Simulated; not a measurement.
# CaO (Lime, Fm-3m): free strain along [001] against strain, fitted and tested on a withheld row

System: CaO (Lime, Fm-3m), 1 O and 1 Ca in the cell. From the study “CaO (Lime, Fm-3m): modes against uniaxial strain along [110]”.

Method: DFT PBE, scalar-relativistic, plane waves, PAW; PAW set soft_1. Settings shared by all rows: cutoff 420 eV, 8×8×8 k-mesh. Only the zone centre was solved, so an instability at another wavevector cannot show here.

Stress is positive in compression; energies are extrapolated to zero smearing, and E0 is that at rest; the edges not held and the atoms are relaxed in each cell.

The table, with one value held back:

```csv
strain (%),free strain along [001] (%)
-4,?
-3,0.633
-2,0.434
-1,0.222
0,0.000
1,-0.236
2,-0.479
3,-0.729
4,-0.986
```

**Question.** Choose a law, fit it, and give the withheld free strain along [001] (strain = -4 %).

**Law.** A free edge answers a strain in proportion at first, so a cubic holds the ratio and its change. In symbols, y = c0 + c1 x + c2 x² + c3 x³, both in %, with free strain along [001] in %.

**Fit.** Least squares on 8 rows gives c0 = -0.0012727, c1 = -0.22922, c2 = -0.0052186 and c3 = 2.4495e-4.

```
strain (%)  computed      fit  computed − fit
        -3     0.633   0.6328          0.0002
        -2     0.434   0.4343         -0.0003
        -1     0.222   0.2225         -0.0005
         0     0.000  -0.0013          0.0013
         1    -0.236  -0.2355         -0.0005
         2    -0.479  -0.4786         -0.0004
         3    -0.729  -0.7293          0.0003
         4    -0.986  -0.9860          0.0000
```

At zero strain the ratio is −c1 = 0.229, the Poisson ratio for this pair of directions.

**Prediction.** At strain = -4 % the law predicts 0.8164 %. The computed value is 0.816 %, within one unit of its last digit of the prediction. The row lies beyond the fitted rows, so this is an extrapolation. The miss is of the size of the rounding of the printed values.

Wall times in the study that this comes from, which may hold more runs than are used here (PBE, CaO, 2 atoms, k-mesh 8×8×8, cutoff 420 eV), all on 4 threads of Arm Neoverse V1, shared host:

| run | runs | wall time |
| --- | --- | --- |
| cell relaxation | 10 | 0.95 to 4.6 s each |
| DFPT phonons | 9 | 5.1 to 7.4 s each |

[Logs are printed without paths, hosts, clocks, repeated set-up lines and the standing remarks that a program may print on its own settings, such as how far it seeks lower states.]

[Hosts, paths, dates, database ids (printed as entryN), source tags and the programs' standing remarks are cut or masked in the printed files.]
